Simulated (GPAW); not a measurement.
# Cost against accuracy in the optics of InAs

How far do the settings move the optical read-outs of InAs? The cell comes from an older database entry, whose edges can differ from later determinations, mostly by under a per cent.

Method: DFT, RPBE, plane-wave PAW (GPAW data sets), scalar-relativistic, RPA, optical limit, in GPAW 26.7.0.

The database entry behind the starting cell differs from later determinations by our own check (about 0.4 % short), so it need not match the best structure at ambient conditions.

### 1. Starting point

It takes space group F-43m (No. 216, cubic). Conventional cell: a = 6.036 Å, b = 6.036 Å, c = 6.036 Å, α = 90.00°, β = 90.00°, γ = 90.00°. Nearest to In lie 4 As at 2.61 Å. As has 4 In at 2.61 Å nearest. Farther neighbours are not listed.

As a file:

```
In As
1.0
     0.00000    3.01800    3.01800
     3.01800    0.00000    3.01800
     3.01800    3.01800    0.00000
In As
1 1
Direct
  0.00000 0.00000 0.00000
  0.75000 0.75000 0.75000
```

### 2. Ground state

The self-consistent density comes first; it also tells whether there is a gap, which decides the occupations and the need for a Drude term.

This step: DFT, RPBE, plane-wave PAW (GPAW data sets), scalar-relativistic, ground state (GPAW 26.7.0).

gs.py

```python
from ase import Atoms
from ase.dft.bandgap import bandgap
from gpaw import GPAW, PW, FermiDirac

atoms = Atoms(['In', 'As'],
              cell=[[0.000000000000, 3.018000000000, 3.018000000000],
                    [3.018000000000, 0.000000000000, 3.018000000000],
                    [3.018000000000, 3.018000000000, 0.000000000000]],
              scaled_positions=[[0.000000000000, 0.000000000000, 0.000000000000],
                                [0.750000000000, 0.750000000000, 0.750000000000]],
              pbc=[True, True, True])
atoms.calc = GPAW(mode=PW(400), xc='RPBE', kpts={'size': (7, 7, 7), 'gamma': True},
                  occupations=FermiDirac(0.05), maxiter=150, txt='gs.txt')
print('energy (eV)', atoms.get_potential_energy())
print('Fermi level (eV)', atoms.calc.get_fermi_level())
print('valence electrons', atoms.calc.get_number_of_electrons())
print('gap (eV)', bandgap(atoms.calc, output=None)[0])
print('direct gap (eV)', bandgap(atoms.calc, direct=True, output=None)[0])
atoms.calc.write('gs.gpw')
```

Command:

```sh
> OMP_NUM_THREADS=1 python gs.py
```

Numbers of over 12 decimals in the logs are rounded to 6 here.

What it wrote:

```text
__  _  _
 | _ |_)|_||  |
 |__||  | ||/\| - 26.7.0

Versions:
  Python: 3.12.14
  ASE:    3.29.0
  Numpy:  2.5.5
  Scipy:  1.18.1
  Libxc:  7.0.0

Input parameters:
  mode=PW(ecut=400.0),
  kpts=MonkhorstPack(size=(7, 7, 7), gamma=True),
  maxiter=150,
  occupations=Occupations(name='fermi-dirac', width=0.05, fixmagmom=False),
  xc=XC(name='RPBE')

Diagonalizing LCAO Hamiltonian
Converting LCAO to pw mode

[...]
| band index |      eig [eV] | occ [0-2] |
|          0 |        -9.303 |     2.000 |
|        ... |               |           |
|          2 |        -9.303 |     2.000 |
|          3 |        -9.177 |     2.000 |
[...]
|         11 |         8.951 |     0.000 |
|         12 |         8.951 |     0.000 |

No gap
No difference between direct/indirect transitions

--- standard output ---
energy (eV) -7.041214
Fermi level (eV) 5.069296
valence electrons 18.0
gap (eV) 0.0
direct gap (eV) 0.0
[key lines of the parts left out:]
Converged in 9 steps
Free energy:      -7.041580
dipole moment: (-17.059430, -17.059430, -17.059430)  # |e|*Ang
```

It took 4.4 s on 1 thread of Intel Xeon Platinum 8375C at 2.90GHz (Ice Lake), shared host; peak memory 0.14 GiB.

Numbers from this step:

* energy: -7.041 eV
* Fermi energy: 5.069 eV
* electrons: 18

There are states at the Fermi level within the smearing, so the occupations stay smeared and the carriers get a Drude term.

### 3. Bands for the response

At the fixed density, many empty bands are solved on the mesh of the response, since the spectrum sums over them.

This step: DFT, RPBE, plane-wave PAW (GPAW data sets), scalar-relativistic, bands at fixed density (GPAW 26.7.0).

nscf.py

```python
from ase.dft.bandgap import bandgap
from gpaw import GPAW, FermiDirac

calc = GPAW('gs.gpw').fixed_density(kpts={'size': (16, 16, 16), 'gamma': True}, nbands=43, convergence={'bands': 37},
                                    occupations=FermiDirac(0.05), txt='nscf.txt')
print('gap (eV)', bandgap(calc, output=None)[0])
print('direct gap (eV)', bandgap(calc, direct=True, output=None)[0])
print('top band over the Fermi level (eV)', min(calc.get_eigenvalues(kpt=k)[36] for k in range(len(calc.get_ibz_k_points()))) - calc.get_fermi_level())
calc.write('full.gpw', mode='all')
```

Command:

```sh
> OMP_NUM_THREADS=1 python nscf.py
```

What it wrote:

```text
Diagonalizing LCAO Hamiltonian
Converting LCAO to pw mode
convergence criteria:
- Maximum integral of absolute [eigenst]ate change: 4e-08 eV^2 / valence electron
maximum number of iterations: 150

SCF iterations
|iter     |      energy | eigst |  dens |
|iter:   1||             | +3.47 |       |
|iter:   2||             | +2.07 |       |
|iter:   3||             | +1.11 |       |
[...]
|iter:  14||             | -6.70 |       |
|iter:  15||             | -7.20 |       |
|iter:  16||             | -7.69c|       |
SCF steps: 16
  __  _  _
 | _ |_)|_||  |
 |__||  | ||/\| - 26.7.0

Versions:
  Python: 3.12.14
  ASE:    3.29.0
  Numpy:  2.5.5
  Scipy:  1.18.1
  Libxc:  7.0.0

Input parameters:
  mode=PW(ecut=400.0),
  convergence={'bands': 37},
  gpts=array([20, 20, 20]),
  kpts=MonkhorstPack(size=(16, 16, 16), gamma=True),
  maxiter=150,
  nbands=43,
  occupations=Occupations(name='fermi-dirac', width=0.05, fixmagmom=False),
  parallel={},
  xc=XC(name='RPBE')

--- standard output ---
gap (eV) 0.0
direct gap (eV) 0.0
top band over the Fermi level (eV) 30.292517
```

Run time: 76 s. Hardware: 1 thread; peak memory 0.27 GiB.

### 4. Dielectric function, RPA

Transitions between filled and empty bands, summed over the zone, give the optical response, so mesh, band count and broadening shape it.

The induced potential is part of this response.

This step: DFT, RPBE, plane-wave PAW (GPAW data sets), scalar-relativistic, RPA, optical limit (GPAW 26.7.0).

df.py

```python
from gpaw.response.df import DielectricFunction

df = DielectricFunction('full.gpw', frequencies={'type': 'nonlinear', 'domega0': 0.03, 'omega2': 8},
                        ecut=80,
                        eta=0.15,
                        nbands=37,
                        rate=0.05,
                        txt='df.txt')
for direction in ['x']:
    df.get_dielectric_function(xc='RPA', direction=direction, filename=f'df_{direction}.csv')
```

Command:

```sh
> OMP_NUM_THREADS=1 python df.py
```

What it wrote:

```text
Using integrator: PointIntegrator
NonLinearFrequencyDescriptor(from 0.000 to 49.462 eV, 464 points)
Nonperiodic BCs:  [False False False]
Using integrator: PointIntegrator
NonLinearFrequencyDescriptor(from 0.000 to 49.462 eV, 464 points)
Nonperiodic BCs:  [False False False]
Using integrator: PointIntegrator

Calculating chi0 body with:
    Ground state adapter containing:
    Number of spins: 1
    Number of kpoints: 4096
    Number of irreducible kpoints: 145
    Number of completely occupied states: 6
    Number of partially occupied states: 10

[...]
Integral kind: spectral function wings

Calculating drude chi0 with:
    Number of frequency points:464
    Plasma frequency decay rate: 0.05 eV

    Ground state adapter containing:
    Number of spins: 1
    Number of kpoints: 4096
    Number of irreducible kpoints: 145
    Number of completely occupied states: 6
    Number of partially occupied states: 10

Symmetries of q_c:
    Direct symmetries (Uq -> q): 24
    Indirect symmetries (TUq -> q): 24
In total 48 allowed symmetries.

145 groups of equivalent kpoints. 96.4599609375% reduction.

Integral kind: intraband
Plasma frequency:
[[0.27-0.j 0.  -0.j 0.  -0.j]
 [0.  -0.j 0.27-0.j 0.  -0.j]
 [0.  -0.j 0.  -0.j 0.27-0.j]]
```

Elapsed: 14 s, on 1 thread; peak memory 0.4 GiB.

This step gave:

- main peak of the optical conductivity above 1 eV, first axis: 4.289 eV
- centre of weight of the strongest loss peak in the window: 14.06 eV

The Im ε, E ∥ x by photon energy; read off at these points:

photon energy (eV), Im ε, E ∥ x and a bar:
```
      1.0        2.8 #####
      2.0        8.8 ################
      2.5       11.1 #####################
      3.0        8.7 ################
      4.0       13.6 #########################
      4.2       16.0 ##############################
      5.0        7.6 ##############
      6.0        6.3 ############
      7.0        3.4 ######
      8.0        2.4 ####
      9.0        1.5 ###
     10.0        1.2 ##
     11.0        0.8 #
     12.0        0.5 #
     13.0        0.4 #
     14.0        0.4 
     15.0        0.3 
     16.0        0.3 
     17.0        0.3 
     18.0        0.3 
     19.0        0.3 
     20.0        0.3 
     21.0        0.3 
     22.0        0.2 
     23.0        0.2 
     24.0        0.2
```

### 5. ALDA kernel

The adiabatic LDA kernel adds short-range exchange and correlation to the response; in crystals it binds no excitons.

This step: DFT, RPBE, plane-wave PAW (GPAW data sets), scalar-relativistic, linear-response TDDFT with the ALDA kernel, optical limit (GPAW 26.7.0).

df.py, as its differences from that of step 4:

```diff
@@ -9,2 +9,2 @@
 for direction in ['x']:
-    df.get_dielectric_function(xc='RPA', direction=direction, filename=f'df_{direction}.csv')
+    df.get_dielectric_function(xc='ALDA', direction=direction, filename=f'df_{direction}.csv')
```

Command:

```sh
> OMP_NUM_THREADS=1 python df.py
```

What it wrote:

```text
Using integrator: PointIntegrator
NonLinearFrequencyDescriptor(from 0.000 to 49.462 eV, 464 points)
Nonperiodic BCs:  [False False False]
Using integrator: PointIntegrator
NonLinearFrequencyDescriptor(from 0.000 to 49.462 eV, 464 points)
Nonperiodic BCs:  [False False False]
Using integrator: PointIntegrator

Calculating chi0 body with:
    Ground state adapter containing:
    Number of spins: 1
    Number of kpoints: 4096
    Number of irreducible kpoints: 145
    Number of completely occupied states: 6
    Number of partially occupied states: 10

[...]
Integral kind: spectral function wings

Calculating drude chi0 with:
    Number of frequency points:464
    Plasma frequency decay rate: 0.05 eV

    Ground state adapter containing:
    Number of spins: 1
    Number of kpoints: 4096
    Number of irreducible kpoints: 145
    Number of completely occupied states: 6
    Number of partially occupied states: 10

Symmetries of q_c:
    Direct symmetries (Uq -> q): 24
    Indirect symmetries (TUq -> q): 24
In total 48 allowed symmetries.

145 groups of equivalent kpoints. 96.4599609375% reduction.

Integral kind: intraband
Plasma frequency:
[[0.27-0.j 0.  -0.j 0.  -0.j]
 [0.  -0.j 0.27-0.j 0.  -0.j]
 [0.  -0.j 0.  -0.j 0.27-0.j]]
```

Elapsed: 19 s, on 1 thread; peak memory 1 GiB.

This step gave:

| Quantity | Value |
| --- | --- |
| main peak of the optical conductivity above 1 eV, first axis | 4.242 eV |
| centre of weight of the strongest loss peak in the window | 14.13 eV |

The runs together. The Im ε by photon energy; read off at these points:

```csv
photon energy (eV),base run,ALDA kernel
0.50,2.17,2.20
1.00,2.75,2.86
1.50,4.03,4.30
2.00,8.79,9.52
2.50,11.1,12.0
3.00,8.69,9.35
3.50,7.86,8.83
4.00,13.6,15.3
4.20,16.0,17.4
4.24,16.1,17.4
4.50,14.4,14.6
5.00,7.64,7.71
5.50,7.95,8.06
6.00,6.27,6.26
6.50,4.93,4.84
7.00,3.38,3.29
7.50,2.97,2.88
8.00,2.44,2.40
8.50,2.06,2.00
9.00,1.50,1.45
9.50,1.40,1.38
10.00,1.18,1.17
10.50,1.11,1.06
11.00,0.778,0.743
11.50,0.595,0.566
12.00,0.508,0.492
12.50,0.474,0.466
13.00,0.443,0.447
13.50,0.435,0.443
14.00,0.435,0.425
14.50,0.367,0.363
15.00,0.347,0.336
15.50,0.287,0.283
16.00,0.329,0.326
16.50,0.341,0.344
17.00,0.342,0.342
17.50,0.336,0.329
18.00,0.317,0.306
18.50,0.320,0.329
19.00,0.287,0.306
19.50,0.327,0.353
20.00,0.319,0.326
20.50,0.272,0.270
21.00,0.259,0.253
21.50,0.242,0.235
22.00,0.216,0.208
22.50,0.198,0.194
23.00,0.207,0.206
23.50,0.205,0.199
24.00,0.173,0.166
24.50,0.177,0.171
```

The conductivity's main peak above 1 eV goes from 4.29 to 4.24 eV and the centre of weight of the strongest loss peak stays at 14.1 eV, at about the same cost with the bands' step included (this step alone took 19 s, against 14 s).

The most distinct maxima of the Im ε (base run) lie at 2.51 and 4.24 eV, the highest at 4.24 eV.

### 6. Carrier damping, 0.4 eV

The Drude term's damping is changed.

This step: DFT, RPBE, plane-wave PAW (GPAW data sets), scalar-relativistic, RPA, optical limit (GPAW 26.7.0).

df.py

```python
from gpaw.response.df import DielectricFunction

df = DielectricFunction('full.gpw', frequencies={'type': 'nonlinear', 'domega0': 0.03, 'omega2': 8},
                        ecut=80,
                        eta=0.15,
                        nbands=37,
                        rate=0.4,
                        txt='df.txt')
for direction in ['x']:
    df.get_dielectric_function(xc='RPA', direction=direction, filename=f'df_{direction}.csv')
```

Command:

```sh
> OMP_NUM_THREADS=1 python df.py
```

What it wrote:

```text
Using integrator: PointIntegrator
NonLinearFrequencyDescriptor(from 0.000 to 49.462 eV, 464 points)
Nonperiodic BCs:  [False False False]
Using integrator: PointIntegrator
NonLinearFrequencyDescriptor(from 0.000 to 49.462 eV, 464 points)
Nonperiodic BCs:  [False False False]
Using integrator: PointIntegrator

Calculating chi0 body with:
    Ground state adapter containing:
    Number of spins: 1
    Number of kpoints: 4096
    Number of irreducible kpoints: 145
    Number of completely occupied states: 6
    Number of partially occupied states: 10

[...]
Integral kind: spectral function wings

Calculating drude chi0 with:
    Number of frequency points:464
    Plasma frequency decay rate: 0.4 eV

    Ground state adapter containing:
    Number of spins: 1
    Number of kpoints: 4096
    Number of irreducible kpoints: 145
    Number of completely occupied states: 6
    Number of partially occupied states: 10

Symmetries of q_c:
    Direct symmetries (Uq -> q): 24
    Indirect symmetries (TUq -> q): 24
In total 48 allowed symmetries.

145 groups of equivalent kpoints. 96.4599609375% reduction.

Integral kind: intraband
Plasma frequency:
[[0.27-0.j 0.  -0.j 0.  -0.j]
 [0.  -0.j 0.27-0.j 0.  -0.j]
 [0.  -0.j 0.  -0.j 0.27-0.j]]
```

It took 15 s on 1 thread; peak memory 0.4 GiB.

Read-outs, printed or worked out from the files:

```
main peak of the optical conductivity above 1 eV, first axis : 4.289 eV
centre of weight of the strongest loss peak in the window    : 14.06 eV
```

The runs together. The Im ε by photon energy; read off at these points:

```csv
photon energy (eV),base run,"carrier damping, 0.4 eV"
1.0,2.75,-
2.0,8.79,8.80
2.5,11.1,11.1
3.0,8.69,8.69
4.0,13.6,13.6
4.2,16.0,16.0
5.0,7.64,7.64
6.0,6.27,6.27
7.0,3.38,3.38
8.0,2.44,2.44
9.0,1.50,1.50
10.0,1.18,1.18
11.0,0.778,0.778
12.0,0.508,0.508
13.0,0.443,0.443
14.0,0.435,0.435
15.0,0.347,0.347
16.0,0.329,0.329
17.0,0.342,0.342
18.0,0.317,0.317
19.0,0.287,0.287
20.0,0.319,0.319
21.0,0.259,0.259
22.0,0.216,0.216
23.0,0.207,0.207
24.0,0.173,0.173
```

The conductivity's main peak above 1 eV stays at 4.29 eV and the centre of weight of the strongest loss peak stays at 14.1 eV, at about the same cost with the bands' step included (this step alone took 15 s, against 14 s).

### 7. Tetrahedron sum

Another way to do the sum over the zone.

df.py, as its differences from that of step 6:

```diff
@@ -6,3 +6,4 @@
                         nbands=37,
-                        rate=0.4,
+                        integrationmode='tetrahedron integration',
+                        rate=0.05,
                         txt='df.txt')
```

Command:

```sh
> OMP_NUM_THREADS=1 python df.py
```

What it wrote:

```text
Using integrator: TetrahedronIntegrator
NonLinearFrequencyDescriptor(from 0.000 to 49.462 eV, 464 points)
Nonperiodic BCs:  [False False False]
Using integrator: TetrahedronIntegrator
NonLinearFrequencyDescriptor(from 0.000 to 49.462 eV, 464 points)
Nonperiodic BCs:  [False False False]
Using integrator: TetrahedronIntegrator

Calculating chi0 body with:
    Ground state adapter containing:
    Number of spins: 1
    Number of kpoints: 4096
    Number of irreducible kpoints: 145
    Number of completely occupied states: 6
    Number of partially occupied states: 10

[...]
In total 48 allowed symmetries.

145 groups of equivalent kpoints. 96.4599609375% reduction.

Calculating drude chi0 with:
    Number of frequency points:464
    Plasma frequency decay rate: 0.05 eV

    Ground state adapter containing:
    Number of spins: 1
    Number of kpoints: 4096
    Number of irreducible kpoints: 145
    Number of completely occupied states: 6
    Number of partially occupied states: 10

Symmetries of q_c:
    Direct symmetries (Uq -> q): 24
    Indirect symmetries (TUq -> q): 24
In total 48 allowed symmetries.

145 groups of equivalent kpoints. 96.4599609375% reduction.

Plasma frequency:
[[0.01+0.j 0.  +0.j 0.  -0.j]
 [0.  +0.j 0.01+0.j 0.  +0.j]
 [0.  +0.j 0.  +0.j 0.01+0.j]]
```

It took 28 s on 1 thread; peak memory 0.41 GiB.

Read-outs, printed or worked out from the files:

| Item | Value |
| --- | --- |
| main peak of the optical conductivity above 1 eV, first axis | 4.279 eV |
| centre of weight of the strongest loss peak in the window | 14.79 eV |

The tetrahedron sum gives smoother curves; where it departs from the point sum, at least one of the two isn't converged on this mesh.

The runs together. Im ε against photon energy; read off at these points:

```csv
photon energy (eV),base run,tetrahedron sum
0.50,2.17,36.3
0.65,2.80,40.6
1.00,2.75,24.1
1.50,4.03,15.1
2.00,8.79,11.1
2.50,11.1,11.6
3.00,8.69,9.64
3.50,7.86,8.86
4.00,13.6,13.4
4.24,16.1,16.4
4.50,14.4,13.5
5.00,7.64,8.91
5.50,7.95,7.51
6.00,6.27,6.59
6.50,4.93,4.98
7.00,3.38,3.69
7.50,2.97,2.98
8.00,2.44,2.36
8.50,2.06,2.15
9.00,1.50,1.60
9.50,1.40,1.34
10.00,1.18,1.24
10.50,1.11,1.08
11.00,0.778,0.790
11.50,0.595,0.628
12.00,0.508,0.514
12.50,0.474,0.469
13.00,0.443,0.443
13.50,0.435,0.447
14.00,0.435,0.440
14.50,0.367,0.363
15.00,0.347,0.335
15.50,0.287,0.315
16.00,0.329,0.330
16.50,0.341,0.350
17.00,0.342,0.343
17.50,0.336,0.328
18.00,0.317,0.325
18.50,0.320,0.323
19.00,0.287,0.291
19.50,0.327,0.322
20.00,0.319,0.321
20.50,0.272,0.274
21.00,0.259,0.261
21.50,0.242,0.254
22.00,0.216,0.216
22.50,0.198,0.201
23.00,0.207,0.207
23.50,0.205,0.205
24.00,0.173,0.176
24.50,0.177,0.175
```

The conductivity's main peak above 1 eV goes from 4.29 to 4.28 eV and the centre of weight of the strongest loss peak goes from 14.1 to 14.8 eV, at about the same cost with the bands' step included (this step alone took 28 s, against 14 s).

(Continued in part 2 of 2.)

[Machine, clock and banner lines and Python warnings are left out of the logs.]

[Logs are printed without paths, hosts, clocks, repeated set-up lines and the standing remarks that a program may print on its own settings, such as how far it seeks lower states.]

[Hosts, paths, dates, database ids (printed as entryN), source tags and the programs' standing remarks are cut or masked in the printed files.]
